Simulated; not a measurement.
# O_i (8-fold void) (0) in a 54-atom cell of MgO (Fm-3m), part 2 of 2

Aim: the structure, spin and electronic states of O_i (8-fold void) in MgO (Fm-3m) with charge 0. The model is a cell of 54 host atoms with 1 O put in.

Plane-wave PAW DFT, r2SCAN; relaxation and single points of a defect supercell.

So far. Step 2 (Relaxation, r2SCAN): Among the atoms that came to bonding distance: O12–O55 1.41 Å (from 1.82).

### 3. Levels and charges at this geometry

Level of this step: plane-wave PAW DFT, r2SCAN; single point of a neutral defect supercell on the structure relaxed with r2SCAN; PAW set soft_1.

Defect states can disperse in a cell of this size, so the energy is taken again at a 2×2×2 shifted mesh, on the relaxed structure. This run also reports how far each state near the gap is spread.

The sampling is now a 2×2×2 shifted mesh.

q0.point/input.yaml reads:

```yaml
crystal:
  checkpoint: "../q0.relax_smeared.run"
  host: checkpoint
basis:
  ecutwfc: 500
  xc_grid: 2
hamiltonian:
  xc: r2scan
  pseudopotentials: { kind: paw, paw: { folder: soft_1 } }
kpoints:
  mp_grid: { grid: [2, 2, 2], shift: [0.5, 0.5, 0.5] }
scf:
  occupations: { method: fermi_dirac, width: 0.01 }
  max_iter: 80
output:
  forces: true
  eigenvalues: true
  charged_corrections:
    epsilon: 3.24
    static_epsilon: 10.37
    defect_position: [0.25, 0.25, 0.916667]
  eigenstates: { localisation: true }
  populations: true
  band_densities: [{ bands: [v1, v1] }, { bands: [c1, c1] }]
  write_density: true
  write_potential: true
  volumetric_format: npy
  elf: true
checkpoint:
  read: "../q0.relax_smeared.run"
  write: "../q0.point.run"
  compress: false
  write_wavefunctions: false
  write_every: 100000
```

On the command line:

```sh
> dft run input.yaml --threads 4 --pin off --max-ram 15073MiB --backend cpu --events-out ev --progress --plain --runs-dir out
```

Numbers of over 12 decimals in the logs are rounded to 6 here.

Log:

```text
[...]
crystal.checkpoint: the structure is that of <dir>, a `relax` run, at its step 10: its result, under r2scan at a charge of 0 e; 55 atoms read, 0 with a starting moment; crystal.structure_sha256 for this input is
[...]
Crystal: 55 atoms, lattice volume = 502.776 Å³
Basis set: ecut = 500 eV, 12675 PW (Γ), exchange–correlation on 144×144×144 points (8 copies of the dense FFT grid, shifted against one another)
Bands: 274, of which v1, the nominal top of the filled ones, is band 219 counted from 1 (218 counted from 0)
Symmetry: 1 space group operations
[...]
k-points: 4 of 8 (time reversal used)
[...]
SCF iter   6: F=-68017.890066 eV  HF=-68017.890066 eV  |F-HF|=8.75e-9  |Δ(HF+E_count)|=   2.69e-7  Δρ=4.08e-6  dr2=4.50e-8  dr2_τ=7.80e-9  ethr=2.28e-11  ⟨swp⟩=8.5  Hψ=7163  notcnv=0
SCF 1 converged in 6 iterations: F = -68017.890066 eV  dr2 = 4.50e-8
[...]
SCF converged after 6 iterations
Free energy (F): -68017.890066 eV
[...]
Internal energy: -68017.890066 eV  (E = F + TS)
E sigma→0 (E₀):  -68017.890066 eV
Fermi energy:    11.300853 eV
[...]
--- Forces (eV/Å), atoms counted from 1 ---
  atom   1  Mg     0.00995527     0.00057149    -0.00392197
  atom   2  O      0.02745210    -0.00568608     0.00855010
  [... 3 atoms left out ...]
  atom   6  O      0.02280998     0.01197441     0.02252706
  atom   7  Mg     0.00568994     0.00928364     0.00396741
  [... 4 atoms left out ...]
  atom  12  O     -0.02308932     0.10688973    -0.02481553
  [... 6 atoms left out ...]
  atom  19  Mg    -0.00271700     0.00584839    -0.00130955
  [... 4 atoms left out ...]
  atom  24  O      0.00719034    -0.00530778     0.02732795
  atom  25  Mg    -0.01445729    -0.00616977    -0.01520809
  [... 2 atoms left out ...]
  atom  28  O     -0.00809777     0.00058773     0.01268383
  atom  29  Mg     0.00445473     0.00975993     0.00526984
  [... 25 atoms left out ...]
  atom  55  O      0.01507590    -0.09832671     0.01872402
  max |Σ_I F_I| component: 2.75e-2 eV/Å
--- Band table (eV) ---
[...]
[... further k-points left out ...]
--- Löwdin populations: 55 sites ---
  site symbol       q [e]
     0     Mg      8.4346
     1      O      7.4253
  [... 3 atoms left out ...]
     5      O      7.4261
     6     Mg      8.4218
  [... 4 atoms left out ...]
    11      O      6.7843
  [... 6 atoms left out ...]
    18     Mg      8.4364
  [... 4 atoms left out ...]
    23      O      7.4253
    24     Mg      8.4221
  [... 2 atoms left out ...]
    27      O      7.4203
    28     Mg      8.4218
  [... 25 atoms left out ...]
    54      O      6.7846
  spilling = 0.008446 (of n_electrons = 438.000000)
--- Band densities, each state counted as filled ---
  window                                       electrons  max residual (eV)  cut levels
  bands: [v1, v1]                               2.000000             1.6e-9           0
  bands: [c1, c1]                               2.000000             8.0e-5           0
```

The job ended after 64 s (4 threads of Arm Neoverse V1, shared host; peak memory 3.4 GiB).

Under r2SCAN at a 2×2×2 shifted mesh the largest force component on this structure is 0.11 eV/Å, so it isn't at rest in these settings.

From eigenstates.tsv, first k-point; energies on the run's zero. The participation number counts the atoms that a state is spread over, of 55; bands count from 0.

| spin | band | energy (eV) | occupation | participation | largest share on | share |
| --- | --- | --- | --- | --- | --- | --- |
| both | 213 | 7.502 | 2.00 | 26.4 | O6 | 0.07 |
| both | 214 | 7.522 | 2.00 | 20.2 | O2 | 0.09 |
| both | 215 | 7.765 | 2.00 | 26.9 | O2 | 0.05 |
| both | 216 | 7.795 | 2.00 | 18.6 | O2 | 0.10 |
| both | 217 | 8.095 | 2.00 | 4.4 | O12 | 0.33 |
| both | 218 | 8.247 | 2.00 | 5.0 | O12 | 0.28 |
| both | 219 | 14.041 | 0.00 | 53.6 | O26 | 0.02 |
| both | 220 | 14.822 | 0.00 | 3.2 | O12 | 0.40 |
| both | 221 | 15.943 | 0.00 | 52.7 | O26 | 0.02 |
| both | 222 | 16.580 | 0.00 | 50.2 | O30 | 0.03 |
| both | 223 | 16.605 | 0.00 | 48.7 | O28 | 0.03 |

Under r2SCAN at the first k-point of a 2×2×2 shifted mesh, the highest filled state is spread over 5 of 55 atoms, and the lowest empty one, 5.79 eV above it, is spread over 54 of 55 atoms.

Löwdin populations of the atoms near the centre, and their excess over far atoms of the same element, which can also hold differences between inequivalent host sites (the log counts sites from 0):

| atom | distance from the centre (Å) | electrons | excess |
| --- | --- | --- | --- |
| O55 | 1.08 | 6.785 | -0.641 |
| Mg19 | 1.86 | 8.436 | 0.003 |
| Mg29 | 1.87 | 8.422 | -0.011 |
| Mg7 | 1.88 | 8.422 | -0.011 |
| Mg25 | 1.89 | 8.422 | -0.011 |
| O24 | 1.89 | 7.425 | -0.001 |
| O2 | 1.90 | 7.425 | -0.001 |
| O6 | 1.90 | 7.426 | 0.000 |

Smooth density of the highest filled band in the bc plane at fractional x = 0.250, through the centre, with atoms of O within 0.45 Å of it.

Ten steps, logarithmic in the rise over the least value, from '_' (0.00 Å⁻³) to '@' (0.48 Å⁻³), each cell a mean:
```
______________::====--..__________________________
______________::++##**--__________________________
....__....____..++@@%%++..__..____....__......____
..::..::--..__--**@@@@**::::--..__..::::..::::..__
..::::..--::..::++%%@@**::--==--..__::--..::--..__
__..::....::....--++**++..--++++--....::....::::__
____..____....__..::----__--++++==..__....____..__
____________________....__..--==--..______________
____________________________..::..________________
____________________________________....__________
__________________________________..::::..________
__________________________________..::--::________
____________________________________....__....____
________________________________________..----..__
________________________________________..::--::__
__________________________________________......__
__..______________________________________________
..::::____________________________________________
..----..__________________________________________
..::::____________________________________________
______..--::..____________________________________
______::----..____________________________________
______..::::..____________________________________
______________..::::______________________________
```
Columns run along b (8.9 Å), rows up along c (8.9 Å). Atoms in or near the plane, at fractional coordinates: O at (0.40, 0.87).

Smooth density of the lowest empty band in the bc plane at fractional x = 0.250, through the centre, with atoms of O within 0.45 Å of it.

Ten steps, logarithmic in the rise over the least value, from '0' (0.00 Å⁻³) to '9' (0.27 Å⁻³), each cell a mean:
```
0013456640111111100111111
0002467883321111100111111
0000257898761111000011111
0022135787983220000011111
0012203452884441000011111
1000101220563451110000001
0000000000221341122100000
0011000000110120122210000
0001111100001110012211111
0000111100000010000011111
0000011100000000000000111
0001001100000000000010011
0001100100001000000010001
0000000000000000000011000
0000000000000000000111110
1011000000000000000111111
1111111100001111100111111
1000111100000111100011111
0000011100000011000000111
0012001100000001100000011
0023200000001000100010001
0001100000000000000000000
0011112100000000000000000
0123344320000000000110000
```
Columns run along b (8.9 Å), rows up along c (8.9 Å). Atoms in or near the plane, at fractional coordinates: O at (0.40, 0.87).

Valence density in the bc plane at fractional x = 0.250, through the centre, with atoms of O within 0.45 Å of it. It is the smooth field of the valence electrons, not physical close to the nuclei.

Values in e/Å³, 13 rows by 16 columns, each cell a mean:
```
0.3 0.3 0.1 0.1 0.3 0.8 0.6 0.1 0.1 0.1 0.1 0.3 0.2 0.1 0.1 0.1
0.3 0.8 0.6 0.2 0.3 2.2 3.5 0.8 0.2 0.1 0.1 0.4 0.8 0.6 0.2 0.1
0.3 1.0 1.5 0.6 0.2 0.8 2.3 1.2 0.5 0.4 0.2 0.3 1.1 1.5 0.5 0.2
1.0 0.4 0.5 0.4 0.2 0.5 0.3 0.3 0.3 0.5 0.4 0.5 0.3 0.5 0.4 0.4
0.6 0.3 0.1 0.1 0.1 0.3 0.3 0.1 0.1 0.1 0.2 0.4 0.2 0.1 0.1 0.1
0.2 0.5 0.4 0.1 0.1 0.2 0.5 0.5 0.2 0.1 0.1 0.3 0.4 0.3 0.1 0.1
0.2 1.0 1.5 0.6 0.1 0.2 0.7 1.5 0.9 0.2 0.1 0.3 1.2 1.2 0.4 0.1
0.5 0.4 0.9 0.7 0.3 0.6 0.4 0.7 0.8 0.3 0.5 0.5 0.5 1.0 0.6 0.3
1.0 0.4 0.2 0.2 0.2 0.7 0.6 0.2 0.2 0.1 0.4 0.9 0.2 0.2 0.2 0.2
0.3 0.4 0.2 0.1 0.1 0.2 0.3 0.3 0.1 0.1 0.1 0.3 0.3 0.2 0.1 0.1
0.3 1.2 1.2 0.3 0.1 0.2 0.7 1.2 0.6 0.1 0.1 0.5 1.2 0.8 0.2 0.1
0.3 0.6 1.2 0.6 0.2 0.2 0.4 1.2 1.0 0.3 0.2 0.3 0.9 1.2 0.5 0.2
1.1 0.3 0.2 0.2 0.2 0.5 0.3 0.2 0.3 0.2 0.6 1.0 0.2 0.3 0.2 0.3
```
Columns run along b (8.9 Å), rows up along c (8.9 Å). Atoms in or near the plane, at fractional coordinates: O at (0.40, 0.87).

From the caveats of place-levels on the r2SCAN run of this state at a 2×2×2 shifted mesh, each cut to its opening words:

- charge 0: its alignment with the host at atomic sites is doubtful: the mean over the far sites moves by +0.1410 eV from their farther parts to their nearer, more than [...]
- charge 0: its displacements don't fall off away from the defect: farther atoms stand 0.018 Å off the host's places

### 4. Summary of results

| Property | Result |
| --- | --- |
| charge | 0 |
| total moment | none, the run has no spin polarisation |
| energy gained in the first finished relaxation of this state as set up | 9.45 eV, from the start as set up |
| largest displacement from the places given at the start | 1.08 Å |
| neighbours of O55 | O 1.41, Mg 1.91, Mg 1.92, Mg 1.92, O 2.50, O 2.50, O 2.52 Å |
| highest filled state at the first k-point | spread over 5 of 55 atoms |
| lowest empty state at the first k-point | 5.79 eV above it, spread over 54 of 55 atoms |

At charge 0 the cell relaxes by 9.45 eV from its start (a figure that depends in part on that start) in its first finished relaxation; after the last one (r2SCAN) atoms stand up to 1.08 Å from the places given at the start; at the first k-point the highest filled state is spread over 5 of 55 atoms and the lowest empty one lies 5.79 eV above it. place-levels (r2SCAN) holds charge 0 at 0 μB (lowest) and 2 μB (2.70 eV over the lowest), and puts (+1/0) at 0.17 eV and (0/−1) at 4.61 eV above the valence top, with a gap of 5.68 eV. The energy fell by 9.453 eV from the randomly displaced start; against the sites as typed, O55 ends farthest off, by 1.08 Å, once the mean shift is taken out. O55 ends 1.08 Å from where it was put, so the defect's name tells the start alone. Fixed occupations did not converge here, and a width of 0.01 eV did. What this leaves open: the images are only 8.9 Å apart; r2SCAN makes the gap too small and tends to spread out bound carriers; force components of up to 0.11 eV/Å remain in a run at the final settings.

[Logs are printed without paths, hosts, clocks, repeated set-up lines and the standing remarks that a program may print on its own settings, such as how far it seeks lower states.]

[Hosts, paths, dates, database ids (printed as entryN), source tags and the programs' standing remarks are cut or masked in the printed files.]

[A defect's name tells the site on which it was built; relaxed atoms can leave that site.]

[For some hosts the program warned that the k-mesh of the response run may be too coarse for force constants and the static dielectric constant; such warnings are not shown here.]
